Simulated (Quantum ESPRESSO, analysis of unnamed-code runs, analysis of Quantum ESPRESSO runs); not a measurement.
# Reproducing a measured charge-transition level: Co on the Ga site in GaAs (Quantum ESPRESSO)

Aim: the charge-transition level of the Co on the Ga site in GaAs, to be set beside the measurement. Set-up: PBE, GBRV 1.5 PBE, cutoffs x 0.7, 32-site cell, PBE lattice, k: the single point 1/4 1/4 1/4 then 2x2x2 shifted, dielectric constants 10.9 and 12.9 (handbook). The model is a cell of 32 host atoms with 1 Ga taken out and 1 Co put in. The level is the Fermi energy at which two charge states have equal formation energy, after a correction for the images of the charge. This set-up takes another basis size than the usual one.

**The experiment.** (0/-1) level above the valence-band top: 0.16 eV (quoted in “First-principles investigation of the assumptions underlying model-Hamiltonian approaches to ferromagnetism of 3d impurities in III-V semiconductors”, 2004, Priya Mahadevan and Alex Zunger, quoting earlier work (2003)).

Main program and level: Quantum ESPRESSO 7.5; Quantum ESPRESSO plane-wave DFT, PBE, GBRV 1.5 PBE potentials; relaxation of all atoms of a defect supercell.

### Step 1. The starting structure

The cell holds 32 atoms: 15 Ga, 1 Co and 16 As. Cell: a = 9.856 Å, b = 9.856 Å, c = 9.856 Å, α = 109.5°, β = 109.5°, γ = 109.5°. It derives from GaAs (space group F-43m). Nearest the centre at fractional (0.250, 0.500, 0.250): Co7 at 0.05 Å, As22 at 2.44 Å, As28 at 2.45 Å, As23 at 2.49 Å, As19 at 2.51 Å, Ga4 at 3.98 Å, Ga1 at 3.98 Å, Ga3 at 3.99 Å.

The host's primitive cell comes from a first run (Quantum ESPRESSO plane-wave DFT, PBE, GBRV 1.5 PBE potentials; relaxation of cell and atoms of a defect-free cell): vectors of 4.024, 4.024 and 4.024 Å. That is 23.03 Å³ an atom, 1.9 % over the diffraction cell's volume. The supercell is built on it.

### Step 2. Relaxation, charge 0

Every later number rests on the structure around the defect, so the atoms are relaxed at the host's lattice first.

pw.in reads:

```
&CONTROL
  calculation = 'relax'
  prefix = 'pwscf'
  outdir = './tmp'
  pseudo_dir = './pseudo'
  tprnfor = .true.
  disk_io = 'low'
  nstep = 70
  forc_conv_thr = 0.00078
  etot_conv_thr = 0.0001
/
&SYSTEM
  ibrav = 0
  nat = 32
  ntyp = 3
  ecutwfc = 31
  ecutrho = 252
  nbnd = 197
  occupations = 'smearing'
  smearing = 'fd'
  degauss = 0.00073499
  nspin = 2
  starting_magnetization(1) = 0.0263
  starting_magnetization(2) = 0.0294
  starting_magnetization(3) = 0.1
  tot_magnetization = 4
  nosym = .true.
/
&ELECTRONS
  conv_thr = 3d-08
  electron_maxstep = 100
  mixing_beta = 0.3
/
&IONS
  ion_dynamics = 'bfgs'
/
ATOMIC_SPECIES
Ga    69.7230 ga_pbe_v1.4.uspp.F.UPF
Co    58.9332 co_pbe_v1.2.uspp.F.UPF
As    74.9216 as_pbe_v1.uspp.F.UPF
CELL_PARAMETERS angstrom
  -5.6901517932    5.6901517932   -5.6901517932
   5.6901517932    5.6901517932    5.6901517932
   5.6901517932   -5.6901517932   -5.6901517932
ATOMIC_POSITIONS crystal
Ga    -0.0004684577    0.0050622735    0.0007216225
Ga     0.0032560471    0.2493232329    0.7471250509
Ga     0.0056197374    0.5033592060    0.5008917345
Ga     0.0017616807    0.7457633450    0.2497994036
Ga     0.2487345029   -0.0046200254    0.7447918948
Ga     0.2495142109    0.2456660464    0.4951218252
Co     0.2468052178    0.4963463174    0.2516126676
Ga     0.2555133501    0.7507908242    0.0035289483
Ga     0.5057115878    0.0023951958    0.5046518875
Ga     0.4961617240    0.2463130653    0.2511162801
Ga     0.5036988903    0.5018045167   -0.0022416554
Ga     0.4952457561    0.7492067664    0.7510558820
Ga     0.7464974208    0.0018241161    0.2519296761
Ga     0.7538842495    0.2513637712    0.0056713535
Ga     0.7446627597    0.5000784026    0.7480486925
Ga     0.7554443731    0.7553119450    0.5037092764
As     0.0024624290    0.0061654025    0.7531090329
As    -0.0025832644    0.2535592568    0.4997150958
As    -0.0042381320    0.4989198073    0.2518054830
As    -0.0017299008    0.7492858868    0.0040559053
As     0.2527840604    0.0048382008    0.5057052321
As     0.2526076174    0.2523626505    0.2471614149
As     0.2528702561    0.4972134845   -0.0020705405
As     0.2464208347    0.7453971877    0.7504605569
As     0.4944893223   -0.0050781214    0.2456355988
As     0.5006313480    0.2552438887    0.0039290297
As     0.5012853689    0.4954206351    0.7482723133
As     0.5013747102    0.7470296852    0.4959204778
As     0.7450470698   -0.0056718523   -0.0029871273
As     0.7518384759    0.2543900573    0.7556505828
As     0.7521416246    0.4993500905    0.5049747575
As     0.7536079508    0.7561647821    0.2536524147
K_POINTS crystal
1
0.25 0.25 0.25 1.0
```

The run is started by

```console
OMP_NUM_THREADS=1 mpirun -n 4 pw.x -in pw.in > pw.out
```

Output:

```text
This program is part of the open-source Quantum ESPRESSO suite
     for quantum simulation of materials; please cite
         "P. Giannozzi et al., J. Phys.:Condens. Matter 21 395502 (2009);
         "P. Giannozzi et al., J. Phys.:Condens. Matter 29 465901 (2017);
         "P. Giannozzi et al., J. Chem. Phys. 152 154105 (2020);
          URL
     in publications or presentations arising from this work. More details at

     Subspace diagonalization in iterative solution of the eigenvalue problem:
     one sub-group per band group will be used
     scalapack distributed-memory algorithm (size of sub-group:  2*  2 procs)

     --------------------
     sticks:   dense  smooth     PW     G-vecs:    dense   smooth      PW
     Min        1640     803    221                83932    28904    4121
     Max        1641     804    222                83933    28905    4122
     Sum        6563    3215    887               335731   115619   16487

     Using Slab Decomposition

     bravais-lattice index     =            0
     lattice parameter (alat)  =      18.6244  a.u.
     unit-cell volume          =    4973.1109 (a.u.)^3
     number of atoms/cell      =           32
     number of atomic types    =            3
     number of electrons       =       382.00 (up: 193.00, down: 189.00)
     number of Kohn-Sham states=          197
     kinetic-energy cutoff     =      31.0000  Ry
     charge density cutoff     =     252.0000  Ry
     scf convergence threshold =      3.0E-08
     mixing beta               =       0.3000
     number of iterations used =            8  plain     mixing
     energy convergence thresh.=      1.0E-04
     force convergence thresh. =      7.8E-04
     Exchange-correlation= SLA  PW   PBE  PBE
                           (   1   4   3   4   0   0   0)
     nstep                     =           70

     celldm(1)=  18.624445  celldm(2)=   0.000000  celldm(3)=   0.000000
     celldm(4)=   0.000000  celldm(5)=   0.000000  celldm(6)=   0.000000

     crystal axes: (cart. coord. in units of alat)
               a(1) = (  -0.577350   0.577350  -0.577350 )
               a(2) = (   0.577350   0.577350   0.577350 )
               a(3) = (   0.577350  -0.577350  -0.577350 )

     reciprocal axes: (cart. coord. in units 2 pi/alat)
               b(1) = (  0.000000  0.866025 -0.866025 )
               b(2) = (  0.866025  0.866025 -0.000000 )
               b(3) = (  0.866025  0.000000 -0.866025 )

     PseudoPot. # 1 for Ga read from file:
     ga_pbe_v1.4.uspp.F.UPF
     Pseudo is Ultrasoft + core correction, Zval = 19.0
     Generated by new atomic code, or converted to UPF format
     Using radial grid of  871 points,  6 beta functions with:
                l(1) =   0
                l(2) =   0
                l(3) =   1
                l(4) =   1
                l(5) =   2
                l(6) =   2
     Q(r) pseudized with  8 coefficients,  rinner =    1.250   1.250   1.250
                                                       1.250   1.250

     PseudoPot. # 2 for Co read from file:
     co_pbe_v1.2.uspp.F.UPF
     Pseudo is Ultrasoft + core correction, Zval = 17.0
     Generated by new atomic code, or converted to UPF format
     Using radial grid of  863 points,  6 beta functions with:
                l(1) =   0
                l(2) =   0
                l(3) =   1
                l(4) =   1
                l(5) =   2
                l(6) =   2
     Q(r) pseudized with  8 coefficients,  rinner =    1.200   1.200   1.200
                                                       1.200   1.200

     PseudoPot. # 3 for As read from file:
     as_pbe_v1.uspp.F.UPF
     Pseudo is Ultrasoft + core correction, Zval =  5.0
     Generated by new atomic code, or converted to UPF format
     Using radial grid of  875 points,  6 beta functions with:
                l(1) =   0
                l(2) =   0
                l(3) =   1
                l(4) =   1
                l(5) =   2
                l(6) =   2
     Q(r) pseudized with  8 coefficients,  rinner =    1.300   1.300   1.300
                                                       1.300   1.300

     atomic species   valence    mass     pseudopotential
     Ga               19.00    69.72300     Ga( 1.00)
     Co               17.00    58.93320     Co( 1.00)
     As                5.00    74.92160     As( 1.00)

     Starting magnetic structure
     atomic species   magnetization
     Ga              0.026
     Co              0.029
     As              0.100

     No symmetry found

   Cartesian axes

     site n.     atom                  positions (alat units)
         1        Ga     tau(   1) = (   0.0036098   0.0022356   0.0027765  )
         2        Ga     tau(   2) = (   0.5734198  -0.2855261  -0.2892859  )
         3        Ga     tau(   3) = (   0.5765600   0.0046692  -0.0018200  )
         4        Ga     tau(   4) = (   0.5737713   0.2873620   0.2853278  )
         5        Ga     tau(   5) = (   0.2837315  -0.2890662  -0.5762801  )
         6        Ga     tau(   6) = (   0.2836370   0.0000337  -0.2880805  )
         7        Co     tau(   7) = (   0.2893413   0.2837901  -0.0011960  )
         8        Ga     tau(   8) = (   0.2879860   0.5789525   0.2839111  )
         9        Ga     tau(   9) = (   0.0007710   0.0019947  -0.5819508  )
        10        Ga     tau(  10) = (   0.0007319   0.2836860  -0.2892322  )
        11        Ga     tau(  11) = (  -0.0023879   0.5818219   0.0002005  )
        12        Ga     tau(  12) = (   0.5802468   0.2848627  -0.2869979  )
        13        Ga     tau(  13) = (  -0.2844857   0.2865920  -0.5753890  )
        14        Ga     tau(  14) = (  -0.2868560   0.5771059  -0.2934047  )
        15        Ga     tau(  15) = (   0.2906753   0.2867655  -0.5730970  )
        16        Ga     tau(  16) = (   0.2907402   0.5814189  -0.2908931  )
        17        As     tau(  17) = (   0.4369456  -0.4298264  -0.4326698  )
        18        As     tau(  18) = (   0.4363946  -0.1436096  -0.1406267  )
        19        As     tau(  19) = (   0.4358783   0.1402246   0.1451184  )
        20        As     tau(  20) = (   0.4359408   0.4292600   0.4312575  )
        21        As     tau(  21) = (   0.1488174  -0.1432308  -0.4351207  )
        22        As     tau(  22) = (   0.1425573   0.1488460  -0.1428401  )
        23        As     tau(  23) = (   0.1398762   0.4342565   0.1422671  )
        24        As     tau(  24) = (   0.7213627   0.1393478  -0.1451945  )
        25        As     tau(  25) = (  -0.1466076   0.1407439  -0.4302432  )
[...]
atom  10 (R=0.100)  charge= 16.8959  magn=  0.0126
     atom  11 (R=0.100)  charge= 16.8960  magn=  0.0121
     atom  12 (R=0.100)  charge= 16.8955  magn=  0.0126
     atom  13 (R=0.100)  charge= 16.8975  magn=  0.0069
     atom  14 (R=0.100)  charge= 16.8958  magn=  0.0124
     atom  15 (R=0.100)  charge= 16.8979  magn=  0.0065
     atom  16 (R=0.100)  charge= 16.8957  magn=  0.0124
[...]
atom  25 (R=0.098)  charge=  2.4612  magn=  0.0287
     atom  26 (R=0.098)  charge=  2.4615  magn=  0.0283
     atom  27 (R=0.098)  charge=  2.4617  magn=  0.0281
     atom  28 (R=0.098)  charge=  2.4600  magn=  0.0756
     atom  29 (R=0.098)  charge=  2.4614  magn=  0.0286
     atom  30 (R=0.098)  charge=  2.4617  magn=  0.0281
     atom  31 (R=0.098)  charge=  2.4622  magn=  0.0280
     atom  32 (R=0.098)  charge=  2.4614  magn=  0.0286

     End of self-consistent calculation

 ------ SPIN UP ------------

          k = 0.4330 0.4330-0.4330 ( 14540 PWs)   bands (ev):

   -89.4560 -87.3374 -87.3366 -87.3364 -87.3348 -87.3345 -87.3340 -87.3338
   -87.3338 -87.3337 -87.3110 -87.3109 -87.3101 -87.3100 -87.3099 -87.3094
   -87.3092 -87.3091 -87.3087 -87.3086 -87.3085 -87.3083 -87.3081 -87.3080
   -87.3078 -87.3077 -87.3075 -87.3075 -87.3072 -87.3071 -87.3069 -87.3068
   -87.3067 -87.3067 -87.3065 -87.3065 -87.3064 -87.3063 -87.3063 -87.3061
   -87.3057 -87.3049 -87.3046 -87.3045 -87.3038 -87.3037 -52.7066 -52.6867
   -52.6636  -7.8221  -7.8217  -7.8213  -7.8208  -7.8205  -7.8201  -7.8198
    -7.8195  -7.8176  -7.7917  -7.7912  -7.7909  -7.7748  -7.7621  -7.7618
    -7.7616  -7.7276  -7.7274  -7.7271  -7.7267  -7.7265  -7.7188  -7.7187
    -7.7186  -7.7137  -7.7093  -7.7091  -7.7088  -7.7065  -7.7062  -7.7057
    -7.7056  -7.7042  -7.7017  -7.7011  -7.7008  -7.7004  -7.7003  -7.7002
    -7.6962  -7.6952  -7.6942  -7.6940  -7.6939  -7.6933  -7.6847  -7.6834
    -7.6830  -7.6823  -7.6822  -7.6821  -7.6661  -7.6654  -7.6653  -7.6650
    -7.6617  -7.6607  -7.6601  -7.6598  -7.6597  -7.6590  -7.6583  -7.6580
    -7.6526  -7.6524  -7.6521  -7.6517  -7.6510  -7.6505  -7.6494  -7.6494
    -7.6489  -7.6483  -7.6480  -7.6478  -4.8960  -4.8952  -4.8947  -4.7800
[...]
6.9204   8.4321   8.4335   8.4340   8.6454

 ------ SPIN DOWN ----------

          k = 0.4330 0.4330-0.4330 ( 14540 PWs)   bands (ev):

[...]
-3.5546  -3.5535  -3.5528  -3.5486  -3.5468  -3.5424  -3.5419  -3.5411
    -3.4478  -3.4470  -3.4464  -3.3227   0.8230   0.8246   0.8259   0.8647
     0.8655   0.8683   0.8696   0.8707   0.8761   0.8777   0.8779   2.0023
     2.9207   2.9210   2.9218   3.5156   3.7974   3.7984   3.8615   3.8628
     3.8639   3.9305   3.9321   3.9325   4.0574   4.0585   4.0588   4.2930
     5.0028   5.0043   5.0501   5.0509   5.0519   5.0533   5.0537   5.0557
     5.0832   5.1308   5.1319   5.1325   5.9093   5.9122   5.9153   6.1624
     6.1639   6.4088   6.4096   6.4098   6.7397   6.7420   7.7336   7.7363
     7.7391   8.4854   8.4865   8.4869   8.7014

     the spin up/dw Fermi energies are     7.2645    6.7408 ev

!    total energy              =   -7173.39814966 Ry
     estimated scf accuracy    <          2.3E-10 Ry
     smearing contrib. (-TS)   =      -0.00101645 Ry
     internal energy E=F+TS    =   -7173.39713322 Ry

     The total energy is F=E-TS. E is the sum of the following terms:
     one-electron contribution =   -6404.90483230 Ry
     hartree contribution      =    3325.10600929 Ry
     xc contribution           =   -1266.20124814 Ry
     ewald contribution        =   -2827.39706206 Ry

     total magnetization       =     4.00 Bohr mag/cell
     absolute magnetization    =     4.03 Bohr mag/cell

     convergence has been achieved in  13 iterations

     Forces acting on atoms (cartesian axes, Ry/au):

     atom    1 type  1   force =     0.00016576    0.00009678    0.00011962
     atom    2 type  1   force =     0.00022025   -0.00025715   -0.00004116
     atom    3 type  1   force =    -0.00017298    0.00010154   -0.00014680
     atom    4 type  1   force =     0.00005044   -0.00006829   -0.00006809
     atom    5 type  1   force =    -0.00037987   -0.00000670    0.00033749
     atom    6 type  1   force =    -0.00004533    0.00036337   -0.00002729
     atom    7 type  2   force =     0.00021856   -0.00013631   -0.00027882
     atom    8 type  1   force =    -0.00004512    0.00005564   -0.00034451
     atom    9 type  1   force =    -0.00015524   -0.00026567    0.00009438
     atom   10 type  1   force =    -0.00028077   -0.00012668   -0.00001078
     atom   11 type  1   force =     0.00002734    0.00001318    0.00005074
     atom   12 type  1   force =     0.00012625    0.00020615   -0.00009022
     atom   13 type  1   force =     0.00005953   -0.00005287   -0.00004334
     atom   14 type  1   force =     0.00007703   -0.00016714    0.00003617
     atom   15 type  1   force =    -0.00000484   -0.00006113    0.00004925
     atom   16 type  1   force =     0.00032880    0.00035497    0.00003634
[...]
atom   25 type  3   force =    -0.00041039   -0.00001953    0.00005343
     atom   26 type  3   force =     0.00008053   -0.00013824    0.00019330
     atom   27 type  3   force =    -0.00007796    0.00036679   -0.00027029
     atom   28 type  3   force =    -0.00026342    0.00002177   -0.00000605
     atom   29 type  3   force =     0.00019863   -0.00007047   -0.00022650
     atom   30 type  3   force =     0.00010911   -0.00005508    0.00034527
     atom   31 type  3   force =     0.00041875   -0.00006444   -0.00023899
     atom   32 type  3   force =     0.00024144    0.00000458    0.00013631

     Total force =     0.001764     Total SCF correction =     0.000059
     Energy error            =      1.4E-05 Ry
     Gradient error          =      4.2E-04 Ry/Bohr

     bfgs converged in  16 scf cycles and  15 bfgs steps
     (criteria: energy <  1.0E-04 Ry, force <  7.8E-04 Ry/Bohr)

     End of BFGS Geometry Optimization

     Final energy             =   -7173.3981496635 Ry

     File ./tmp/pwscf.bfgs deleted, as requested
Begin final coordinates

ATOMIC_POSITIONS (crystal)
Ga               0.0035624427        0.0028928468        0.0038874525
Ga               0.0042487046        0.2537593782        0.7536252793
Ga              -0.0002308143        0.5002717387        0.4973378738
Ga               0.0001829962        0.7467853299        0.2508253930
Ga               0.2505765987        0.0004841919        0.7513152000
Ga               0.2499325725        0.2491018887        0.4971109787
Co               0.2504283333        0.5001109582        0.2504954445
Ga               0.2502995429        0.7469679588        0.0004014758
Ga               0.5013833331       -0.0022828665        0.5017017402
Ga               0.4966031816        0.2498822676        0.2507288994
Ga               0.4970917211        0.5001820502        0.0002323236
Ga               0.5002726333        0.7500623611        0.7472877504
Ga               0.7500571471       -0.0000236026        0.2503526468
Ga               0.7537688346        0.2536924366        0.0043152358
Ga               0.7502291211        0.5001195663        0.7506853917
Ga               0.7470786966        0.7502204352        0.5008714050
[...]
As               0.4998070581        0.0000150018        0.2509680728
As               0.5008477638        0.2509004531        0.0015299284
As               0.4993998645        0.4997159334        0.7498964871
As               0.4885218305        0.7385519165        0.4888595935
As               0.7504372587        0.0002238012        0.0001372940
As               0.7514764867        0.2504554781        0.7515516571
As               0.7496733537        0.4999600239        0.5000456252
As               0.7500706542        0.7496107989        0.2506647153
End final coordinates

=------------------------------------------------------------------------------=
   JOB DONE.
=------------------------------------------------------------------------------=
```

Run time: 45 min. Hardware: 4 MPI ranks of Arm Neoverse V1, shared host; peak memory 1.9 GiB; 3 h of CPU time.

The steps of the relaxation:

```csv
step,energy less that of the first step (eV)
0,0.0000
1,-0.2366
2,-0.3955
3,-0.5143
4,-0.5450
5,-0.5570
6,-0.5717
7,-0.5801
8,-0.5816
9,-0.5832
10,-0.5842
11,-0.5849
12,-0.5857
13,-0.5865
14,-0.5870
15,-0.5872
```

The atoms that moved most (Å):

```csv
atom,dx,dy,dz,length
As19,-0.092,0.107,-0.083,0.163
As23,0.114,-0.077,-0.052,0.147
As28,-0.015,-0.081,0.065,0.105
As22,0.088,0.017,0.049,0.103
Ga11,0.042,-0.061,0.014,0.076
Ga12,-0.045,0.055,-0.002,0.071
Ga16,0.002,-0.060,0.035,0.070
Ga2,0.057,-0.006,-0.017,0.060
```

The relaxed structure:

```
CELL_PARAMETERS angstrom
-5.69015 5.69015 -5.69015
5.69015 5.69015 5.69015
5.69015 -5.69015 -5.69015
ATOMIC_POSITIONS crystal
Ga 0.00356 0.00289 0.00389
Ga 0.00425 0.25376 0.75363
Ga 0.99977 0.50027 0.49734
Ga 0.00018 0.74679 0.25083
Ga 0.25058 0.00048 0.75132
Ga 0.24993 0.24910 0.49711
Co 0.25043 0.50011 0.25050
Ga 0.25030 0.74697 0.00040
Ga 0.50138 0.99772 0.50170
Ga 0.49660 0.24988 0.25073
Ga 0.49709 0.50018 0.00023
Ga 0.50027 0.75006 0.74729
Ga 0.75006 0.99998 0.25035
Ga 0.75377 0.25369 0.00432
Ga 0.75023 0.50012 0.75069
Ga 0.74708 0.75022 0.50087
As 0.00008 0.00050 0.75094
As 0.00069 0.25059 0.50046
As 0.01244 0.50026 0.25101
As 0.00077 0.75017 0.00122
As 0.25059 0.99958 0.50055
As 0.24980 0.26163 0.25063
As 0.25072 0.50050 0.01252
As 0.25025 0.74969 0.75038
As 0.49981 0.00002 0.25097
As 0.50085 0.25090 0.00153
As 0.49940 0.49972 0.74990
As 0.48852 0.73855 0.48886
As 0.75044 0.00022 0.00014
As 0.75148 0.25046 0.75155
As 0.74967 0.49996 0.50005
As 0.75007 0.74961 0.25066
```

Neighbours of Co7 at the end:

```csv
atom,distance (Å)
As23,2.348
As19,2.348
As28,2.349
As22,2.349
Ga10,3.995
Ga16,3.997
Ga14,3.997
Ga12,3.998
Ga2,3.998
Ga4,3.999
Ga11,3.999
Ga8,3.999
Ga1,4.001
Ga3,4.004
Ga9,4.004
Ga6,4.004
```

Read from the output:

```
total moment                          : 4.000 μB
integral of the absolute spin density : 4.028 μB
```

First to last step the energy falls by 0.587 eV; the largest move, 0.16 Å, is that of As19. Judged within 0.08 Å, the space group went from P1 to I-43m.

(Continued in part 2 of 4.)

[Logs are printed without paths, hosts, clocks, repeated set-up lines and the standing remarks that a program may print on its own settings, such as how far it seeks lower states.]

[Hosts, paths, dates, database ids (printed as entryN), source tags and the programs' standing remarks are cut or masked in the printed files.]

[For some hosts the program warned that the k-mesh of the response run may be too coarse for force constants and the static dielectric constant; such warnings are not shown here.]
